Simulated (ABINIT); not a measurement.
# LiF (P6_3mc): G0W0 with ABINIT, start to end, part 3 of 3

How does a plane-wave GW calculation on LiF (P6_3mc) run from the first input to the gap?

ABINIT 10.8.3; LDA and many-body steps on it, plane waves. Known limits of the many-body steps: not at the basis limit; coarse k mesh.

So far. Step 3 (Bands along the symmetry lines): The gap is 7.629 eV, as in the run before at this level. Step 4 (Empty states on the mesh, 3×3×2 mesh, 39 bands): On this mesh the gap is 7.629 eV.

## (5) Screening, 3×3×2 mesh, 35 bands, screening to 106.1 eV

The RPA dielectric matrix is built and inverted for each q.

This step: RPA screening on LDA, plane waves, norm-conserving pseudopotentials.

File run.abi:

```
acell 3*1.0 Angstrom
rprim 
  3.060939817494 -0.000000000024 0.000000000000
  -1.530469908727 2.650851641417 0.000000000000
  0.000000000000 0.000000000000 4.807324570000
ntypat 2
znucl 3 9
natom 4
typat 1 1 2 2
xred 
  0.333333333333 0.666666666667 0.381154260000
  0.666666666667 0.333333333333 0.881154260000
  0.333333333333 0.666666666667 0.993843740000
  0.666666666667 0.333333333333 0.493843740000
pp_dirpath "pseudos"
pseudos "Li.upf, F.upf"
ecut 36
ngkpt 3 3 2
nshiftk 1
shiftk 0 0 0
kptopt 1
chksymbreak 0
istwfk *1
occopt 1
irdwfk 1
optdriver 3
nband 35
ecuteps 3.9
inclvkb 2
awtr 1
symchi 1
indata_prefix "in"
outdata_prefix "out"
tmpdata_prefix "tmp"
```

On the command line:

```console
$ OMP_NUM_THREADS=1 mpirun -n 4 abinit run.abi > log
```

Numbers of over 12 decimals in the logs are rounded to 6 here.

The program printed:

```text
.Version 10.8.3 of ABINIT. v10.8.2 released Aug 2026.

 Symmetries : space group P6_3 m c (#186); Bravais hP (primitive hexag.)
[... echo of the input left out ...]
== DATASET  1 ==================================================================
-   mpi_nproc: 4, omp_nthreads: 1 (-1 if OMP is not activated)

--- !DatasetInfo
iteration_state: {dtset: 1, }
dimensions: {natom: 4, nkpt: 6, mband: 35, nsppol: 1, nspinor: 1, nspden: 1, mpw: 2730, }
cutoff_energies: {ecut:  36.0, pawecutdg:  -1.0, }
electrons: {nelect:   2.00000000E+01, charge:   0.00000000E+00, occopt:   1.00000000E+00, tsmear:   1.00000000E-02, }

 SCREENING: Calculation of the susceptibility and dielectric matrices

 Based on a program developped by R.W. Godby, V. Olevano, G. Onida, and L. Reining.
 Incorporated in ABINIT by V. Olevano, G.-M. Rignanese, and M. Torrent.
.Using double precision arithmetic ; gwpc =  8

[... cell and pseudopotentials left out ...]
--------------------------------------------------------------------------------

 ==== K-mesh for the wavefunctions ====
 Number of points in the irreducible wedge :     6
[... list of points left out ...]
 Together with 12 symmetry operations and time-reversal symmetry
 yields    18 points in the full Brillouin Zone.

 ==== Q-mesh for the screening function ====
 Number of points in the irreducible wedge :     6
[... list of points left out ...]
 Together with 12 symmetry operations and time-reversal symmetry
 yields    18 points in the full Brillouin Zone.

 setmesh: FFT mesh size selected  =    18x   18x   36
          total number of points  =        11664

 vcoul_init : cutoff-mode = AUXILIARY_FUNCTION
 q-points for optical limit:   1
     1)      0.000010    0.000020    0.000030

- screening: taking advantage of time-reversal symmetry
- Maximum band index for partially occupied states nbvw = 10
- Remaining bands to be divided among processors   nbcw = 25
- Number of bands treated by each node ~6

 Number of electrons calculated from density =   20.0000; Expected =   20.0000
 average of density, n =  0.075978
 r_s =    1.4647
 omega_plasma =   26.5889 [eV]

 calculating chi0 at frequencies [eV] :
  1    0.000000E+00    0.000000E+00
  2    0.000000E+00    2.658891E+01

--------------------------------------------------------------------------------
  q-point number  1        q = ( 0.000000, 0.000000, 0.000000) [r.l.u.]
--------------------------------------------------------------------------------
[... chi0 elements left out ...]
 For q-point:  0.000010 0.000020 0.000030
  dielectric constant =   1.8510
  dielectric constant without local fields =   1.9297

  Average fulfillment of the sum rule on Im[epsilon] for q-point    1 :     32.92  [%]
[... wings left out ...]
  q-point number  2        q = ( 0.333333, 0.000000, 0.000000) [r.l.u.]
--------------------------------------------------------------------------------
[... chi0 elements left out ...]
  Average fulfillment of the sum rule on Im[epsilon] for q-point    2 :     40.86  [%]

 [... 4 further q-points ...]
```

Run time: 3.3 s. Hardware: 4 MPI ranks of Arm Neoverse V1, shared host; peak memory 0.38 GiB; 13 s of CPU time.

Numbers from this step:

| Property | Result |
| --- | --- |
| ε∞ with local fields, on this mesh, along the program's q direction | 1.851 |
| the same without local fields | 1.930 |
| plasma frequency | 26.59 eV |
| plane waves in the screening matrix | 99 |

Local fields lower ε∞ by 4 %. On a Γ-centred mesh this coarse the value itself is usually too large, while a short band sum pulls it down.

## (6) Self-energy, 3×3×2 mesh, 35 bands, screening to 106.1 eV

The self-energy is evaluated for the states that the input lists, and the levels follow from it, in one-shot runs by the linearised quasiparticle equation.

This step: G0W0 on LDA, plane waves, norm-conserving pseudopotentials.

Edit run.abi of step 5 so:

```diff
@@ -25,8 +25,15 @@
 irdwfk 1
-optdriver 3
+optdriver 4
 nband 35
+gwcalctyp 0
+ecutsigx 36
+symsigma 1
+nkptgw 1
+kptgw 
+  0.0000000000 0.0000000000 0.0000000000
+bdgw 
+  8 12
 ecuteps 3.9
-inclvkb 2
-awtr 1
-symchi 1
+irdscr 1
+ppmodel 1
 indata_prefix "in"
```

The program printed:

```text
.Version 10.8.3 of ABINIT. v10.8.2 released Aug 2026.

 Symmetries : space group P6_3 m c (#186); Bravais hP (primitive hexag.)
[... echo of the input left out ...]
== DATASET  1 ==================================================================
-   mpi_nproc: 4, omp_nthreads: 1 (-1 if OMP is not activated)

--- !DatasetInfo
iteration_state: {dtset: 1, }
dimensions: {natom: 4, nkpt: 6, mband: 35, nsppol: 1, nspinor: 1, nspden: 1, mpw: 2730, }
cutoff_energies: {ecut:  36.0, pawecutdg:  -1.0, }
electrons: {nelect:   2.00000000E+01, charge:   0.00000000E+00, occopt:   1.00000000E+00, tsmear:   1.00000000E-02, }

 SIGMA: Calculation of the GW corrections

 Based on a program developped by R.W. Godby, V. Olevano, G. Onida, and L. Reining.
 Incorporated in ABINIT by V. Olevano, G.-M. Rignanese, and M. Torrent.
.Using double precision arithmetic ; gwpc =  8

[... cell and pseudopotentials left out ...]
--------------------------------------------------------------------------------

 ==== K-mesh for the wavefunctions ====
 Number of points in the irreducible wedge :     6
[... list of points left out ...]
 Together with 12 symmetry operations and time-reversal symmetry
 yields    18 points in the full Brillouin Zone.

 ==== Q-mesh for screening function ====
 Number of points in the irreducible wedge :     6
[... list of points left out ...]
 Together with 12 symmetry operations and time-reversal symmetry
 yields    18 points in the full Brillouin Zone.

 vcoul_init : cutoff-mode = AUXILIARY_FUNCTION
 q-points for optical limit:   1
     1)      0.000010    0.000020    0.000030
 setmesh: FFT mesh size selected  =    27x   27x   50
          total number of points  =        36450

 Number of electrons calculated from density =   20.0000; Expected =   20.0000
 average of density, n =  0.075978
 r_s =    1.4647
 omega_plasma =   26.5889 [eV]

 === KS Band Gaps ===
  >>>> For spin  1
   Minimum direct gap =   7.6288 [eV], located at k-point      :   0.0000  0.0000  0.0000
   Fundamental gap    =   7.6288 [eV], Top of valence bands at :   0.0000  0.0000  0.0000
                                       Bottom of conduction at :   0.0000  0.0000  0.0000
 SIGMA fundamental parameters:
 PLASMON POLE MODEL  1
 number of plane-waves for SigmaX                 2719
 number of plane-waves for SigmaC and W             99
 number of plane-waves for wavefunctions          2719
 number of bands                                    35
 number of independent spin polarizations            1
 number of spinorial components                      1
 number of k-points in IBZ                           6
 number of q-points in IBZ                           6
 number of symmetry operations                      12
 number of k-points in BZ                           18
 number of q-points in BZ                           18
 number of frequencies for dSigma/dE                 9
 frequency step for dSigma/dE [eV]                0.25
 number of omega for Sigma on real axis              0
 max omega for Sigma on real axis  [eV]           0.00
 zcut for avoiding poles [eV]                     0.10

 EPSILON^-1 parameters (SCR file):
 dimension of the eps^-1 matrix on file             99
 dimension of the eps^-1 matrix used                99
 number of plane-waves for wavefunctions          2719
 number of bands                                    35
 number of q-points in IBZ                           6
 number of frequencies                               2
 number of real frequencies                          1
 number of imag frequencies                          1

 matrix elements of self-energy operator (all in [eV])

 Perturbative Calculation

--- !SelfEnergy_ee
iteration_state: {dtset: 1, }
kpoint     : [   0.000,    0.000,    0.000, ]
spin       : 1
KS_gap     :    7.629
QP_gap     :   12.258
Delta_QP_KS:    4.629
data: !SigmaeeData |
     Band     E0 <VxcDFT>   SigX SigC(E0)      Z dSigC/dE  Sig(E)    E-E0       E
        8  -2.904 -22.386 -30.091   4.748   0.827  -0.209 -24.832  -2.447  -5.350
        9  -2.904 -22.386 -30.091   4.748   0.827  -0.209 -24.832  -2.447  -5.350
       10  -2.751 -22.530 -30.170   4.764   0.827  -0.209 -24.910  -2.380  -5.131
       11   4.878  -9.847  -4.920  -2.430   0.901  -0.110  -7.598   2.249   7.127
       12   9.090 -12.247  -6.707  -2.280   0.885  -0.129  -9.360   2.887  11.977

== END DATASET(S) ==============================================================
================================================================================

 -outvars: echo values of variables after computation  --------
           etotal      0.0000000000E+00
            nband          35
             nkpt           6
          spgroup         186
 [... the other variables as echoed above ...]

 Calculation completed.
```

Elapsed: 2.2 s, on 4 MPI ranks; peak memory 0.09 GiB.

This step gave:

| Property | Result |
| --- | --- |
| G0W0 gap on the points computed | 12.26 eV |
| starting gap on the mesh | 7.629 eV |
| k of the valence top | 0, 0, 0 |
| k of the conduction bottom | 0, 0, 0 |
| Z at the valence top | 0.827 |
| Z at the conduction bottom | 0.901 |
| least direct G0W0 gap on the computed points | 12.26 eV |

The gap on the mesh goes from 7.63 eV to 12.26 eV, a correction of +4.63 eV.

Limits: finite bands, cutoff and mesh; coarse k mesh. v1 is the top filled band, c1 the lowest empty one. The levels before and after the correction (eV, zero at the valence-band top of each column):

|  | conduction bottom | valence top |
| --- | --- | --- |
| Kohn-Sham | 7.63 | 0.00 |
| G0W0 | 12.26 | 0.00 |

|  | level | energy (eV) |
| --- | --- | --- |
| Kohn-Sham | Γ v3-v2 | -0.153 |
| Kohn-Sham | Γ v1 | 0.000 |
| Kohn-Sham | Γ c1 | 7.629 |
| Kohn-Sham | Γ c2 | 11.841 |
| G0W0 | Γ v3-v2 | -0.219 |
| G0W0 | Γ v1 | 0.000 |
| G0W0 | Γ c1 | 12.258 |
| G0W0 | Γ c2 | 17.108 |

## (7) Where the time went

Times are wall times on 4 MPI ranks of Arm Neoverse V1, shared host, good to a factor of about two.

| step | time | share | memory (GiB) |
| --- | --- | --- | --- |
| ground state | 7.9 s | 28 % | 0.28 |
| bands along the symmetry lines | 10 s | 37 % | 0.29 |
| empty states on the mesh | 4.3 s | 15 % | 0.25 |
| screening | 3.3 s | 12 % | 0.38 |
| self-energy | 2.2 s | 8 % | 0.09 |

## (8) What came out

```yaml
lda_gap: 7.63 eV, direct
g0w0_gap_on_the_mesh: 12.26 eV
gw_settings: 3×3×2 mesh, 35 bands, screening to 106.1 eV, Godby-Needs plasmon pole
known_limits: not at the basis limit; coarse k mesh
```

**Reading.** G0W0 moves the gap on the mesh from 7.63 eV to 12.26 eV (+4.63 eV), with Z of 0.83 and 0.90 at the edges. Local fields lower the RPA ε∞ on this mesh from 1.93 to 1.85; a Γ-centred mesh this coarse tends to raise both, most where the direct gap is narrow, while a short band sum lowers them. Only 1 of the mesh's irreducible points was corrected, so a valley elsewhere could overtake. Bands and cutoff are finite, so the gap is not at the basis limit. The miss can reach some tenths of an eV and take either sign; the mesh is an error of its own. In the G0W0 run levels were corrected at 1 k point alone, so a gap called «on the mesh» is the least over those, and an edge elsewhere would be missed. The 3×3×2 mesh is coarse for this cell, which bears on the long-range parts of exchange and screening.

[Paths, hosts, dates, memory and timing lines, banners, echoed tables and standing remarks are left out of the program output.]

[Logs are printed without paths, hosts, clocks, repeated set-up lines and the standing remarks that a program may print on its own settings, such as how far it seeks lower states.]

[Runs of the session that timed out or met a known fault of the program may be left out.]

[Hosts, paths, dates, database ids (printed as entryN), source tags and the programs' standing remarks are cut or masked in the printed files.]

[G0W0 gaps are taken among the corrected bands and points alone; a level outside them can change the order at an edge.]

[Where the unnamed code stands beside ABINIT at settings called matched, ABINIT's density can come from a denser mesh and the files from another edition; pairs whose starting gaps differed by over 0.03 eV were left out, so agreement reads better than it is.]
